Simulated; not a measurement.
# The vacancy V_Cs in CsCaF3 (Pm-3m) at charge +1, part 2 of 2

One charge state (+1) of a vacancy in CsCaF3 (Pm-3m), run in a cell of 60 host atoms with 1 Cs taken out.

Plane-wave PAW DFT, PBEsol; relaxation and single points of a defect supercell at fixed charge in a uniform background.

So far: Set-up; Relaxation, PBEsol.

**3. Single point**

Level of this step: plane-wave PAW DFT, PBEsol; single point of a charged defect supercell on the structure relaxed with PBEsol.

Defect states can disperse in a cell of this size, so the energy is taken again at a 2×2×2 shifted mesh, on the relaxed structure. This run also reports how far each state near the gap is spread, and the spin density at the nuclei.

The sampling is now a 2×2×2 shifted mesh.

Contents of qp1_M2.point/input.yaml:

```yaml
crystal:
  checkpoint: "../qp1_M2.relax.run"
  host: checkpoint
total_charge: 1
basis:
  ecutwfc: 420
  xc_grid: 2
hamiltonian:
  xc: pbesol
kpoints:
  mp_grid: { grid: [2, 2, 2], shift: [0.5, 0.5, 0.5] }
magnetization:
  spin_polarized: true
  initial_magnetization: 2
  spin_locking: { lock_magnetization: hard }
scf:
  occupations: { method: fermi_dirac, width: 0.01 }
  max_iter: 100
output:
  forces: true
  eigenvalues: true
  charged_corrections:
    epsilon: 2.41
    static_epsilon: 9.75
    defect_position: [0.666667, 0.666667, 0.5]
  eigenstates: { localisation: true }
  populations: true
  efg: {}
  band_densities: [{ bands: [v1, v1] }, { bands: [c1, c1] }]
  write_density: true
  write_potential: true
  volumetric_format: npy
checkpoint:
  read: "../qp1_M2.relax.run"
  write: "../qp1_M2.point.run"
  compress: false
  write_wavefunctions: false
  write_every: 100000
```

Started as:

```console
> dft run input.yaml --threads 4 --pin off --max-ram 7536MiB --backend cpu --events-out ev --progress --plain --runs-dir out
```

Numbers of over 12 decimals in the logs are rounded to 6 here.

The log of the run:

```text
[...]
crystal.checkpoint: the structure is that of <dir>, a `relax` run, at its step 4: its result, under pbesol at a charge of 1 e; 59 atoms read, 0 with a starting moment; crystal.structure_sha256 for this input is
Cs: output.efg is read without spin–orbit coupling, which moves field gradients at and beside such atoms by some per cent and up to a factor of two; PAW files take it under magnetization.noncollinear and magnetization.spin_orbit
[...]
Crystal: 59 atoms, lattice volume = 1088.937 Å³
Basis set: ecut = 420 eV, 21293 PW (Γ), exchange–correlation on 144×180×128 points (8 copies of the dense FFT grid, shifted against one another)
Bands: 295, of which v1, the nominal top of the filled ones, is band 235 counted from 1 (234 counted from 0)
Symmetry: 1 space group operations
[...]
k-points: 4 of 8 (time reversal used)
[...]
Stability of the state it starts from, as read at its close in the collinear treatment: not read negative (Ritz values of 1 − χ₀K, real part plus size of imaginary part, from 1.2 to 1.2, by its mixing steps under no symmetry); [...]
Starting moments: Σ|m| = 2 μB on 59 of 59 sites; this step starts from the density that it was given
[...]
iter 1 solved again at ethr=7.47e-6 eV; its pass at ethr=3.10e-3 eV (dr2=3.51e-2 eV) is discarded
SCF iter   1: F=—  HF=-111888.430559 eV  |F-HF|=—  |Δ(HF+E_count)|=         —  Δρ=2.83e-3 (↑2.09e-5 ↓2.83e-3)  dr2=3.42e-2  dr2_m=2.00e-2  M=2.000 μB ∫|m|=2.139 μB  β_m=0.30  ethr=7.47e-6  ⟨swp⟩=4.5  Hψ=18311  notcnv=0
[...]
spin=Collinear: Kerker preconditioning applied to the charge; magnetization (m = ρ↑ − ρ↓) channel mixes plain (no charge-response kernel on spin).
SCF iter   2: F=—  HF=-111888.429745 eV  |F-HF|=—  |Δ(HF+E_count)|=   8.15e-4  Δρ=1.86e-3 (↑2.32e-4 ↓1.86e-3)  dr2=1.12e-2  dr2_m=8.57e-3  M=2.000 μB ∫|m|=2.138 μB  β_m=0.40  ethr=7.29e-6  ⟨swp⟩=1.8  Hψ=2586  notcnv=0
[...]
SCF iter  34: F=-111888.431327 eV  HF=-111888.431327 eV  |F-HF|=5.82e-10  |Δ(HF+E_count)|=  6.11e-10  Δρ=2.48e-7 (↑8.78e-8 ↓2.48e-7)  dr2=9.12e-10  dr2_m=1.65e-10  M=2.000 μB ∫|m|=2.136 μB  ethr=2.06e-12  ⟨swp⟩=5.1  Hψ=8973  notcnv=0
SCF 1 converged in 34 iterations: F = -111888.431327 eV  dr2 = 9.12e-10
[...]
WARN: The input density's exchange-correlation potential varies sharply where the density is thin. Do not read a vacuum level from v_tot or v_xc, or from such a field of the output density. [...]
SCF converged after 34 iterations
[...]
Magnetization: 2.0000 μB (236.0000 up, 234.0000 down)
Absolute magnetization: 2.1360 μB (∫|ρ↑−ρ↓|, with the PAW one-centre terms)
[...]
Per-site moments (μB) at R_I (Å): [(0.00324677, 1.257915), (0.00326638, 1.257879), (0.00114236, 1.302563), [... 56 left out ...]
Free energy (F): -111888.431327 eV
[...]
Internal energy: -111888.399602 eV  (E = F + TS)
E sigma→0 (E₀):  -111888.415464 eV
Entropy (-TS):   -0.031725 eV (-0.538 meV/atom)
Fermi energy:    2.154033 (↑ 5.943983, ↓ 2.154033) eV
[...]
--- Forces (eV/Å), atoms counted from 1 ---
  atom   1  Cs    -0.00515716    -0.00514461     0.00823581
  atom   2  Cs     0.00585278     0.00394004    -0.00606639
  [... 27 atoms left out ...]
  atom  30  F     -0.00386317     0.00465354    -0.01157199
  [... 7 atoms left out ...]
  atom  38  F      0.00804341    -0.00047476    -0.00530261
  atom  39  F     -0.00019036     0.00909655    -0.01119199
  [... 1 atom left out ...]
  atom  41  F     -0.00958777     0.00064514    -0.01660254
  [... 10 atoms left out ...]
  atom  52  F     -0.00167494    -0.00626458     0.00521386
  atom  53  F     -0.00572868     0.00018116     0.00505973
  [... 1 atom left out ...]
  atom  55  F      0.00288285     0.00363590    -0.00524700
  atom  56  F      0.01348239     0.00201305     0.01783217
  [... 1 atom left out ...]
  atom  58  F     -0.00784347    -0.00713709    -0.00176279
  atom  59  F      0.00846701    -0.01013874     0.01074314
  max |Σ_I F_I| component: 2.69e-6 eV/Å
--- PAW observables at the nuclei: V_zz in 10²¹ V/m², potentials from the cell's mean, atoms counted from 1 ---
  [... 58 lines on atoms farther from the defect left out ...]
  atom  30  F  V_zz =    -0.340148   η = 0.3663   by run symmetry: allowed
            electrostatic potential = -737.551168 V   contact ρ = 3109.478156 e/Å³   contact ρ_s (e/Å³): all electrons +0.011129, valence +0.118777
  [... 14 lines on atoms farther from the defect left out ...]
  atom  38  F  V_zz =    -0.376290   η = 0.2582   by run symmetry: allowed
[...]
atom  39  F  V_zz =    -0.367657   η = 0.4263   by run symmetry: allowed
[...]
atom  41  F  V_zz =    -0.179284   η = 0.1378   by run symmetry: allowed
[...]
atom  52  F  V_zz =    -0.384337   η = 0.4002   by run symmetry: allowed
[...]
atom  53  F  V_zz =    -0.354162   η = 0.2668   by run symmetry: allowed
[...]
atom  55  F  V_zz =    -0.232688   η = 0.5114   by run symmetry: allowed
[...]
atom  56  F  V_zz =    -0.214242   η = 0.0923   by run symmetry: allowed
[...]
atom  58  F  V_zz =    -0.323838   η = 0.0604   by run symmetry: allowed
[...]
atom  59  F  V_zz =    -0.335182   η = 0.4523   by run symmetry: allowed
[...]
--- Charged-cell corrections in eV (Makov–Payne, q = +1.000 e, ε = 2.410 of the electrons, 9.750 with the ions) ---
[...]
E_corr1          = +0.806253  (monopole, q²α_M/2εL)
  F Makov-Payne    = n/a  (the rows are of the electrons' constant alone; dft place-levels tells what screens the charge)
[...]
--- Band table (eV; the first three rows and the last of 8) ---
[...]
[... further k-points left out ...]
--- Löwdin populations: 59 sites ---
  site symbol       q [e]    m [muB]
     0     Cs      8.1077     0.0024
     1     Cs      8.1076     0.0024
  [... 27 atoms left out ...]
    29      F      7.7229     0.0660
  [... 7 atoms left out ...]
    37      F      7.7228     0.0657
    38      F      7.7207     0.0687
  [... 1 atom left out ...]
    40      F      7.7201     0.0697
  [... 10 atoms left out ...]
    51      F      7.7212     0.0680
    52      F      7.7226     0.0659
  [... 1 atom left out ...]
    54      F      7.7227     0.0660
    55      F      7.7203     0.0694
  [... 1 atom left out ...]
    57      F      7.7217     0.0674
    58      F      7.7231     0.0657
  spilling = 0.007764 (of n_electrons = 470.000000)
--- Band densities, each state counted as filled ---
  window                                       electrons  max residual (eV)  cut levels
  bands: [v1, v1]                    1.000000 + 1.000000             1.4e-8           0
  bands: [c1, c1]                    1.000000 + 1.000000             1.5e-8           0
```

It took 5.6 min on 4 threads of Intel Xeon 6975P-C (Granite Rapids), shared host; peak memory 6.1 GiB.

In the SCF lines HF is the Harris–Foulkes energy and dr2 the Hartree energy of the density residual, in eV; the loop may stop once dr2 is under the threshold and the program's other checks hold. Hψ counts applications of the Hamiltonian.

Under PBEsol at a 2×2×2 shifted mesh the largest force component on this structure is 0.02 eV/Å.

From eigenstates.tsv, first k-point; energies on the run's zero. The participation number counts the atoms that a state is spread over, of 59; bands count from 0.

```tsv
spin	band	energy (eV)	occupation	participation	largest share on	share
down	229	2.114	0.98	26.7	F15	0.09
down	230	2.122	0.96	33.1	F11	0.04
down	231	2.135	0.87	33.9	F55	0.06
down	232	2.148	0.65	33.0	F10	0.05
down	233	2.153	0.52	33.4	F41	0.05
down	234	2.156	0.46	33.6	F39	0.04
down	235	2.166	0.23	31.3	F41	0.06
down	236	9.995	0.00	46.1	F56	0.04
down	237	10.446	0.00	48.1	F39	0.03
down	238	10.810	0.00	47.8	F51	0.03
down	239	10.924	0.00	38.7	Cs3	0.06
up	230	2.027	1.00	34.5	F42	0.04
up	231	2.032	1.00	29.7	F29	0.06
up	232	2.043	1.00	30.2	F10	0.05
up	233	2.045	1.00	29.9	F22	0.05
up	234	2.050	1.00	30.4	F22	0.06
up	235	2.054	1.00	32.1	F25	0.06
up	236	9.982	0.00	45.6	F56	0.04
up	237	10.433	0.00	48.0	F39	0.03
up	238	10.796	0.00	47.5	F51	0.04
up	239	10.920	0.00	38.4	Cs3	0.06
up	240	10.963	0.00	36.1	Ca5	0.06
```

Löwdin populations of the atoms near the centre, and their excess over far atoms of the same element, which can also hold differences between inequivalent host sites (the log counts sites from 0):

```tsv
atom	distance from the centre (Å)	electrons	excess
F41	3.29	7.720	-0.011
F56	3.30	7.720	-0.011
F58	3.31	7.722	-0.009
F52	3.31	7.721	-0.010
F39	3.31	7.721	-0.010
F38	3.31	7.723	-0.008
F55	3.31	7.723	-0.008
F30	3.31	7.723	-0.008
```

The largest moments in the atoms' spheres: F43 0.07, F44 0.07, F41 0.07, F56 0.07, F51 0.07, F37 0.07 μB.

Contact couplings A = (2/3) μ0 ge μB gN μN ρs / (2S h), for each element's most abundant magnetic isotope:

```tsv
atom	isotope	distance from the centre (Å)	contact spin density (e/Å³)	A (MHz)
Cs32	133Cs	6.36	-0.0911	-4.0
Cs31	133Cs	6.37	-0.0909	-4.0
F41	19F	3.29	0.0121	3.8
F56	19F	3.30	0.0120	3.7
Cs33	133Cs	4.49	-0.0855	-3.7
F39	19F	3.31	0.0119	3.7
F51	19F	5.50	0.0119	3.7
F52	19F	3.31	0.0119	3.7
F43	19F	5.51	0.0119	3.7
F37	19F	5.50	0.0119	3.7
```

Spin density in the bc plane at fractional x = 0.667, through the centre, with atoms of Cs and Ca and F within 0.45 Å of it.

Values in units of 1e-2 e/Å³, 13 rows by 16 columns, each cell a mean:
```
 0.0  0.0  0.0  0.0  0.0  0.2  2.1  1.3  0.0  0.0  0.0  0.0  0.0  0.2  2.0  1.4
 0.0  0.0  0.0  0.0  0.0  0.0  0.0  0.0  0.0  0.0  0.0  0.0  0.0  0.0  0.0  0.0
 0.0  0.0  0.0  0.0  0.0  0.0  0.0  0.0  0.0  0.0  0.0  0.0  0.0  0.0  0.0  0.0
 0.0  0.0  0.0  0.0  0.0  0.0  0.0  0.0  0.0  0.0  0.0  0.0  0.0  0.0  0.0  0.0
 0.0  0.0  0.0  0.0  0.0  0.0  0.0  0.0  0.0  0.0  0.0  0.0  0.0  0.0  0.0  0.0
 0.0  0.0  0.1  0.1  0.0  0.3  1.0  0.6  0.0  0.0  0.0  0.0  0.0  0.1  0.9  0.9
 0.1  0.1  0.0  0.1  0.0  0.9  8.8  2.7  0.0  0.0  0.0  0.0  0.0  0.2  6.2  5.9
 0.0  0.0  0.1  0.1  0.0  0.1  0.2  0.2  0.0  0.0  0.0  0.0  0.0  0.0  0.2  0.2
 0.0  0.0  0.0  0.0  0.0  0.0  0.0  0.0  0.0  0.0  0.0  0.0  0.0  0.0  0.0  0.0
 0.0  0.0  0.0  0.0  0.0  0.0 -0.1  0.0  0.0  0.0  0.0  0.0  0.0  0.0 -0.1  0.0
 0.0  0.0  0.0  0.0  0.0  0.0  0.0  0.0  0.0  0.0  0.0  0.0  0.0  0.0  0.0  0.0
 0.0  0.0  0.0  0.0  0.0  0.0  0.0  0.0  0.0  0.0  0.0  0.0  0.0  0.0  0.0  0.0
 0.1  0.0  0.0  0.0  0.0  0.3  5.4  2.8  0.0  0.0  0.0  0.0  0.0  0.3  5.1  3.0
```
Columns run along b (12.7 Å), rows up along c (9.0 Å). Atoms in or near the plane, at fractional coordinates: Cs at (0.17, 0.00), Ca at (0.42, 0.25), F at (0.42, 0.00), Cs at (0.17, 0.50), Ca at (0.42, 0.75), F at (0.41, 0.50), Cs at (0.67, 0.00), Ca at (0.91, 0.25), F at (0.92, 0.00), Ca at (0.91, 0.75), F at (0.93, 0.50).

Valence density in the bc plane at fractional x = 0.667, through the centre, with atoms of Cs and Ca and F within 0.45 Å of it. It is the smooth field of the valence electrons, not physical close to the nuclei.

Ten steps, logarithmic in the rise over the least value, from '0' (0 e/Å³) to '9' (12 e/Å³), each cell a mean:
```
112454344311258973112454344311258974
101345544210135542001345544210135542
000133432100012321000133432100012321
000011211000124442000011211000124431
100000000000257764100000000000257763
100000000001368875200000000001368875
100000000001268875100000000001368874
000001110000146653100000000000146652
000122321100013321000000000000013321
101244443100134421000000000000013432
112344444211257752000000000000136774
212453144311379963000000000000148996
212454344311369862000000000000147985
101345544211245531000000000000124653
000133432100123321000000000000012321
000011211000124442000000000000124431
100000000000257764100000000000257764
100000000001368885200000000001368875
100000000000257875100000000001368874
000001110000135653100001110000146652
000123321100013321000123321100013321
001244443100123431001244443100123431
112344444211247763102344444210147763
112453145311269984112453145311259984
```
Columns run along b (12.7 Å), rows up along c (9.0 Å). Atoms in or near the plane, at fractional coordinates: Cs at (0.17, 0.00), Ca at (0.42, 0.25), F at (0.42, 0.00), Cs at (0.17, 0.50), Ca at (0.42, 0.75), F at (0.41, 0.50), Cs at (0.67, 0.00), Ca at (0.91, 0.25), F at (0.92, 0.00), Ca at (0.91, 0.75), F at (0.93, 0.50).

Electrostatic potential energy in the bc plane at fractional x = 0.667, through the centre, with atoms of Cs and Ca and F within 0.45 Å of it. With pseudopotentials it is smooth inside the atoms' cores, unlike the true potential.

Values in eV, 13 rows by 16 columns, each cell a mean:
```
  9  -5 -17 -16   4   9 -19  -3   8  -5 -17 -16   4   9 -18  -5
  8   5  -4   0   8   7   1   3   8   5  -4   0   7   7   1   4
  6   9   8   9   9   0 -32 -22   5   9   8   9   9  -2 -33 -20
  6   9   9   9   9  -2 -38 -27   5  10  10  10   9  -4 -39 -25
  8   7   1   3   8   6  -5  -1   8  10  11  11  10   5  -6   0
  9  -3 -17 -14   5   8 -12   4  10  11  11  11  10  10  -6  -4
  9  -8 -16 -17   2   4 -36  -5  11  11  11  11  11  10 -25 -22
  9   0 -14 -10   6   8  -2   6  10  11  11  11  10   9   1   3
  7   8   5   6   8   4 -16  -9   7  10  11  11  10   3 -17  -7
  6  10   9   9   9  -3 -40 -30   5  10  10  10   9  -5 -41 -28
  7   9   7   8   9   2 -22 -14   6   9   7   8   8   1 -24 -12
  8   3 -11  -6   7   8   3   6   8   3 -11  -6   7   8   3   6
  9  -8 -16 -17   3   8 -29  -9   8  -8 -16 -17   3   9 -27 -11
```
Columns run along b (12.7 Å; values clipped at the 3rd and 97th percentile), rows up along c (9.0 Å). Atoms in or near the plane, at fractional coordinates: Cs at (0.17, 0.00), Ca at (0.42, 0.25), F at (0.42, 0.00), Cs at (0.17, 0.50), Ca at (0.42, 0.75), F at (0.41, 0.50), Cs at (0.67, 0.00), Ca at (0.91, 0.25), F at (0.92, 0.00), Ca at (0.91, 0.75), F at (0.93, 0.50).

From the caveats of place-levels on the PBEsol run of this state at a 2×2×2 shifted mesh, each cut to its opening words:

- charge +1 (2 μB): it parts from the run at its places by a charge that spreads by about 4.6 Å along one vector (1.7 Å or more is wide), by its potential at epsilon 2.41, taken [...]
- charge +1 (2 μB): a band-filling correction moves a carrier to the host's band edge, which changes its energy by -0.109 eV

**4. What came out**

```json
{"charge": "+1", "total moment": "2.00 μB, locked in the input", "energy gained in the first finished relaxation of this state as set up": "0.60 eV, from the randomly displaced start", "largest displacement from the ideal sites": "0.15 Å", "atoms nearest to the centre": "F 3.29, F 3.30, F 3.31, F 3.31, F 3.31, F 3.31, F 3.31, F 3.31, F 3.32, F 3.32, F 3.33, F 3.33 Å", "states at the filling edge": "filled in part", "largest moment in an atom's sphere": "0.07 μB on F43; 17 others come within a tenth of that"}
```

**Reading.** At charge +1 the cell relaxes by 0.60 eV from its start (a figure that depends in part on that start) in its first finished relaxation; after the last one (PBEsol) atoms stand up to 0.15 Å from the ideal sites. place-levels (PBEsol) holds charge +1 at 2 μB (lowest) and 0 μB (0.04 eV over the lowest), and puts (+1/0) at 0.00 eV (with band filling) above the valence top, with a gap of 7.10 eV. The energy fell by 0.598 eV from the randomly displaced start; against the sites as typed, F42 ends farthest off, by 0.15 Å, once the mean shift is taken out. Against a neutral run at the same places, place-levels reads the difference in charge as wide (4.60 Å where it is widest against the cell, wide from 1.65 Å); the carrier so read can be that of either run. Under PBEsol at a 2×2×2 shifted mesh, some levels at the filling edge are filled in part, under a smearing of 0.01 eV. Under PBEsol at a 2×2×2 shifted mesh, the place-levels run that reads this state adds a band-filling term of -0.11 eV, which it does where it finds carriers beyond a band edge of the host. Under PBEsol the spin or a carrier reads as spread out; as far as it is, those hyperfine couplings shrink as the cell grows and aren't those of a centre alone. Limits: the images are only 9.0 Å apart; PBEsol makes the gap too small and tends to spread out bound carriers; spin–orbit coupling, which can matter with heavy atoms, is left out.

[Logs are printed without paths, hosts, clocks, repeated set-up lines and the standing remarks that a program may print on its own settings, such as how far it seeks lower states.]

[Hosts, paths, dates, database ids (printed as entryN), source tags and the programs' standing remarks are cut or masked in the printed files.]

[A defect's name tells the site on which it was built; relaxed atoms can leave that site.]

[For some hosts the program warned that the k-mesh of the response run may be too coarse for force constants and the static dielectric constant; such warnings are not shown here.]
